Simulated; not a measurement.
# BaMn2As2: which magnetic order is lowest

A self-consistent run ends on one state, which hangs on the start. Several orders of BaMn2As2 are therefore started and their energies compared.

Main program and level: unnamed code; PBEsol; plane-wave spin-polarised DFT, collinear, PAW, self-consistent single point; PAW set soft_1.

The experiments to compare with:

“ARPES observation of Mn-pnictide hybridization and negligible band structure renormalization in BaMn2As2 and BaMn2Sb2” (2016, arxiv:1608.06110) quotes from earlier work for BaMn2As2, tetragonal 122 structure, isostructural to BaFe2As2 (earlier experiment): moment (ordered moment per Mn) 3.9 μB [Literature value cited in the discussion; measurement temperature not given].

This is a report of a sequence of runs, with most program output left out.

In doubt: couplings from runs with rigid moments are approximate, which bears on exchange couplings and what follows from them.

### Step 1. Starting point

The structure is tetragonal, space group I4/mmm (No. 139). Conventional cell: a = 4.264 Å, b = 4.264 Å, c = 13.381 Å, α = 90.00°, β = 90.00°, γ = 90.00°. Nearest to Ba lie 8 As at 3.54 Å. Mn has 4 As at 2.61 Å nearest. Nearest to As lie 4 Mn at 2.61 Å and 4 Ba at 3.54 Å. Farther neighbours are not listed.

### Step 2. Run 1 (ferro ++)

The first start has every moment pointing the same way.

File input.yaml:

```yaml
crystal:
  lattice:
    - [-2.1318397545, 2.1318397545, 6.6904855244]
    - [2.1318397545, -2.1318397545, 6.6904855244]
    - [2.1318397545, 2.1318397545, -6.6904855244]
  atoms:
    - { symbol: Ba, position: [0.0, 0.0, 0.0] }
    - { symbol: Mn, position: [0.75, 0.25, 0.5], spin: 3.5 }
    - { symbol: Mn, position: [0.25, 0.75, 0.5], spin: 3.5 }
    - { symbol: As, position: [0.63807672, 0.63807672, 0.0] }
    - { symbol: As, position: [0.36192328, 0.36192328, 0.0] }
magnetization:
  spin_polarized: true
kpoints:
  mp_grid: { grid: [14, 14, 14] }
hamiltonian:
  xc: pbesol
  pseudopotentials: { kind: paw, paw: { folder: soft_1 }, xc_functional: pbe }
scf:
  occupations: { method: fermi_dirac, width: 0.1 }
  lower_state_search: "off"
checkpoint:
  write: ground.run
  compress: false
  write_wavefunctions: false
  write_every: 100000
output:
  write_density: true
  write_potential: true
  elf: true
  volumetric_format: npy
```

Launch:

```sh
dft run input.yaml --threads 4 --pin off --max-ram 8192MiB --backend cpu --events-out ev --progress --plain --runs-dir out
```

It took 64 s on 4 threads of Arm Neoverse V1, shared host; peak memory 1.8 GiB; 4 min of CPU time.

Site moment by atom:

| atom | site moment (μB) |
| --- | --- |
| Ba1 | 0.05 |
| Mn2 | 3.59 |
| Mn3 | 3.59 |
| As4 | -0.06 |
| As5 | -0.06 |

The run ends ferromagnetic, with moments up to 3.59 μB.

Spin density in the ac plane of the conventional cell at fractional y = 0.000, with atoms of Ba and Mn and As within 0.2 Å of it.

Ten even steps from '0' (0.0 e/Å³) to '9' (5.3 e/Å³), each cell a mean:
```
00000000000000
00000000000000
00000000000000
00000000000000
00000011000000
00000279410000
00000146300000
00000000000000
00000000000000
00000000000000
00000000000000
00000000000000
00000000000000
00000000000000
00000000000000
00000000000000
00000011000000
00000279410000
00000146300000
00000000000000
00000000000000
00000000000000
00000000000000
00000000000000
```
Columns run along a (4.3 Å), rows up along c (13.4 Å), edges of the conventional cell, whose origin can differ from the input's. Atoms in or near the plane, at fractional coordinates: Ba at (0.00, 0.00), Mn at (0.50, 0.75), Mn at (0.50, 0.25), As at (0.00, 0.64), As at (0.00, 0.36).

Valence density in the ac plane of the conventional cell at fractional y = 0.000, with atoms of Ba and Mn and As within 0.2 Å of it. It is the smooth field of the valence electrons, not physical close to the nuclei.

Values in e/Å³, 24 rows by 14 columns, each cell a mean:
```
 1  1  1  1  0  0  0  0  0  0  0  1  1  1
 1  1  1  0  0  0  0  0  0  0  0  0  1  1
 0  0  0  0  0  0  0  0  0  0  0  0  0  0
 0  0  0  0  0  0  0  0  0  0  0  0  0  0
 0  0  0  0  0  1  2  2  1  0  0  0  0  0
 0  0  0  0  1  5 15 21 10  2  0  0  0  0
 0  0  0  0  1  3 10 14  7  2  0  0  0  0
 5  2  1  0  0  0  1  1  1  0  0  1  1  4
34 12  2  1  0  0  0  0  0  0  0  1  4 23
 6  3  1  0  0  0  0  0  0  0  0  0  1  4
 0  0  0  0  0  0  0  0  0  0  0  0  0  0
 0  0  0  0  0  0  0  0  0  0  0  0  0  0
 0  0  0  0  0  0  0  0  0  0  0  0  0  0
 1  0  0  0  0  0  0  0  0  0  0  0  0  1
16  6  1  0  0  0  0  0  0  0  0  1  2 11
28 10  2  0  0  0  0  0  0  0  0  1  4 19
 2  1  1  0  0  1  2  2  1  0  0  0  1  1
 0  0  0  0  1  5 15 21 10  2  0  0  0  0
 0  0  0  0  1  3 10 14  7  1  0  0  0  0
 0  0  0  0  0  0  1  1  0  0  0  0  0  0
 0  0  0  0  0  0  0  0  0  0  0  0  0  0
 0  0  0  0  0  0  0  0  0  0  0  0  0  0
 1  1  1  0  0  0  0  0  0  0  0  1  1  1
 1  1  1  1  0  0  0  0  0  0  0  1  1  1
```
Columns run along a (4.3 Å), rows up along c (13.4 Å), edges of the conventional cell, whose origin can differ from the input's. Atoms in or near the plane, at fractional coordinates: Ba at (0.00, 0.00), Mn at (0.50, 0.75), Mn at (0.50, 0.25), As at (0.00, 0.64), As at (0.00, 0.36).

ELF in the ac plane of the conventional cell at fractional y = 0.000, with atoms of Ba and Mn and As within 0.2 Å of it. It is the smooth field of the valence electrons, not physical close to the nuclei.

Ten even steps from '0' (0.03) to '9' (0.85), each cell a mean:
```
26994000027984
99741000002689
32100111110012
00011111111100
11111233211111
33212578631233
66532467532466
35664222235764
02677421357741
46787421257875
77764100125777
33221000001233
54431000012345
78875210136787
24787421367763
12676311257741
56653233224665
55422478632355
32212467531123
11111122211111
00011111111000
54210011100135
89862000004798
04995100027971
```
Columns run along a (4.3 Å), rows up along c (13.4 Å), edges of the conventional cell, whose origin can differ from the input's. Atoms in or near the plane, at fractional coordinates: Ba at (0.00, 0.00), Mn at (0.50, 0.75), Mn at (0.50, 0.25), As at (0.00, 0.64), As at (0.00, 0.36).

### Step 3. Run 2 (antiferro +−)

Opposed moments come next; the k mesh has the same density, so that energies compare.

input.yaml, as its differences from that of step 2:

```diff
@@ -8,3 +8,3 @@
     - { symbol: Mn, position: [0.75, 0.25, 0.5], spin: 3.5 }
-    - { symbol: Mn, position: [0.25, 0.75, 0.5], spin: 3.5 }
+    - { symbol: Mn, position: [0.25, 0.75, 0.5], spin: -3.5 }
     - { symbol: As, position: [0.63807672, 0.63807672, 0.0] }
@@ -26,6 +26 @@
   write_every: 100000
-output:
-  write_density: true
-  write_potential: true
-  elf: true
-  volumetric_format: npy
```

Wall time 2.2 min (4 threads); peak memory 1.9 GiB; 8.5 min of CPU time.

Site moment by atom:

| atom | site moment (μB) |
| --- | --- |
| Ba1 | 0.00 |
| Mn2 | 3.67 |
| Mn3 | -3.67 |
| As4 | 0.00 |
| As5 | 0.00 |

The run ends antiferromagnetic, with moments up to 3.67 μB, 139 meV an atom below the first run in free energy.

### Step 4. Order 3, typed as antiferro q=(0,1/2,0) +−+−

Wavevectors q are in fractions of the reciprocal vectors of the first cell as typed.

This order needs a doubled cell of 10 atoms.

input.yaml, the sections that differ from step 3:

```yaml
crystal:
  lattice:
    - [-2.1318397545, 2.1318397545, 6.6904855244]
    - [4.263679509, -4.263679509, 13.3809710488]
    - [2.1318397545, 2.1318397545, -6.6904855244]
  atoms:
    - { symbol: Ba, position: [0.0, 0.0, 0.0] }
    - { symbol: Ba, position: [0.0, 0.5, 0.0] }
    - { symbol: Mn, position: [0.75, 0.125, 0.5], spin: 3.5 }
    - { symbol: Mn, position: [0.75, 0.625, 0.5], spin: -3.5 }
    - { symbol: Mn, position: [0.25, 0.375, 0.5], spin: 3.5 }
    - { symbol: Mn, position: [0.25, 0.875, 0.5], spin: -3.5 }
    - { symbol: As, position: [0.63807672, 0.31903836, 0.0] }
    - { symbol: As, position: [0.63807672, 0.81903836, 0.0] }
    - { symbol: As, position: [0.36192328, 0.18096164, 0.0] }
    - { symbol: As, position: [0.36192328, 0.68096164, 0.0] }
kpoints:
  mp_grid: { grid: [14, 7, 14] }
# magnetization, hamiltonian, scf, checkpoint: as in step 3
```

It took 3.3 min on 4 threads; peak memory 6.7 GiB.

Site moment by atom:

| atom | site moment (μB) |
| --- | --- |
| Ba1 | 0.00 |
| Ba2 | 0.00 |
| Mn3 | 3.65 |
| Mn4 | -3.65 |
| Mn5 | 3.65 |
| Mn6 | -3.65 |
| As7 | -0.01 |
| As8 | 0.01 |
| As9 | -0.01 |
| As10 | 0.01 |

The run ends antiferromagnetic, with moments up to 3.65 μB, 73.8 meV an atom below the first run in free energy.

### Step 5. Order 4, typed as antiferro q=(0,0,1/2) +−+−

The density is converged from the given moments; the state reached depends on that start.

The cell is doubled to 10 atoms to hold this order.

This run holds the same structure in another cell (b 14.677 → 7.338 Å, c 7.338 → 14.677 Å).

input.yaml, the sections that differ from step 4:

```yaml
crystal:
  lattice:
    - [-2.1318397545, 2.1318397545, 6.6904855244]
    - [2.1318397545, -2.1318397545, 6.6904855244]
    - [4.263679509, 4.263679509, -13.3809710488]
  atoms:
    - { symbol: Ba, position: [0.0, 0.0, 0.0] }
    - { symbol: Ba, position: [0.0, 0.0, 0.5] }
    - { symbol: Mn, position: [0.75, 0.25, 0.25], spin: 3.5 }
    - { symbol: Mn, position: [0.75, 0.25, 0.75], spin: -3.5 }
    - { symbol: Mn, position: [0.25, 0.75, 0.25], spin: 3.5 }
    - { symbol: Mn, position: [0.25, 0.75, 0.75], spin: -3.5 }
    - { symbol: As, position: [0.63807672, 0.63807672, 0.0] }
    - { symbol: As, position: [0.63807672, 0.63807672, 0.5] }
    - { symbol: As, position: [0.36192328, 0.36192328, 0.0] }
    - { symbol: As, position: [0.36192328, 0.36192328, 0.5] }
kpoints:
  mp_grid: { grid: [14, 14, 7] }
# magnetization, hamiltonian, scf, checkpoint: as in step 4
```

Elapsed: 1.9 min, on 4 threads; peak memory 5 GiB; 7.3 min of CPU time.

The run ends antiferromagnetic, with moments up to 3.67 μB, 89.0 meV an atom below the first run in free energy.

### Step 6. Energies of the orders

Lowest of the starts tried; no proof of the ground state. Ranking, by row:

| typed order | final state | order kept | energy over the lowest (meV an atom) | energy (meV a magnetic atom) | largest moment (μB) | net moment (μB a cell) | atoms |
| --- | --- | --- | --- | --- | --- | --- | --- |
| antiferro +- | antiferromagnetic | yes | 0 | 0 | 3.67 | 0 | 5 |
| antiferro q=(0,0,1/2) +-+- | antiferromagnetic | yes | 50.22 | 125.5 | 3.671 | 0 | 10 |
| antiferro q=(0,1/2,0) +-+- | antiferromagnetic | yes | 65.42 | 163.6 | 3.647 | 0 | 10 |
| ferro ++ | ferromagnetic | yes | 139.2 | 348 | 3.588 | 7.746 | 5 |

### Step 7. Check by the couplings

Couplings from a run on the lowest state (rigid moments), for some of the shells:

| pair | distance (Å) | mean J (meV) | range within the shell (meV) |
| --- | --- | --- | --- |
| Mn–Mn | 3.01 | -47.0 | 0 |
| Mn–Mn | 4.26 | -14.7 | 0 |
| Mn–Mn | 6.03 | 1.10 | 0 |
| Mn–Mn | 6.69 | -3.95 | 0 |
| Mn–Mn | 6.74 | 0.850 | 0 |
| Mn–Mn | 7.34 | 0.0433 | 0 |
| Mn–Mn | 7.93 | -0.213 | 1.1 |
| Mn–Mn | 8.53 | 0.401 | 0 |

With E = −Σ J e·e over ordered pairs, summed pair by pair out to 11.25 Å, the orders cost (meV a magnetic atom):

| typed order | self-consistent | from the couplings |
| --- | --- | --- |
| antiferro +- | 0.0 | 0.0 |
| antiferro q=(0,0,1/2) +-+- | 125.5 | 75.7 |
| antiferro q=(0,1/2,0) +-+- | 163.6 | 143.3 |
| ferro ++ | 348.0 | 375.8 |

### Step 8. Outcome

```json
{
  "lowest state found": "antiferromagnetic (typed antiferro +−)",
  "largest site moment in that state": "3.67 μB",
  "net moment a cell in that state": "0 μB",
  "next state": "antiferromagnetic, 126 meV a magnetic atom higher"
}
```

What this shows: Of the runs that finished, the antiferromagnetic state from the start «antiferro +−» lies lowest, with moments up to 3.67 μB, 126 meV a magnetic atom below the next, another antiferromagnetic state. The moments on Mn change by no more than 3 % between the orders, so they keep their size. The couplings rank the orders as the self-consistent runs do; the largest miss is 49.9 meV, on an order at 126 meV.

**Limits.** Only free energies at a smearing of 0.1 eV are compared; with states at the Fermi level the differences shift at zero width. Only the starts of this study were tried; further patterns, canted and longer-period orders are not in the ranking. Computed site moments are spin alone, inside a sphere; measured ones hold the orbital part as well. The cell is a computed entry of a database, at its computed volume; whether it is the phase that this substance takes at low temperature was not checked, so the results belong to this structure alone. The program's own search for lower states was off in the run that this rests on.

Calculation against experiment:

| quantity | measured | PBEsol |
| --- | --- | --- |
| moment (Mn) (μB) | 3.9 | 3.67 (-5.9 %) |

Measured values from arxiv:1608.06110 (2016).

How well it matches: The moment is off by -5.9 %. No cell relaxation is part of this session.

[Logs and program files are shortened in this print: banners, set-up blocks, solver, clock and traceback lines can be left out without a mark of their own.]

[Logs are printed without paths, hosts, clocks, repeated set-up lines and the standing remarks that a program may print on its own settings, such as how far it seeks lower states.]

[Hosts, paths, dates, database ids (printed as entryN), source tags and the programs' standing remarks are cut or masked in the printed files.]

[Where a cell is said to come from a database of computed structures, the database is the Materials Project.]
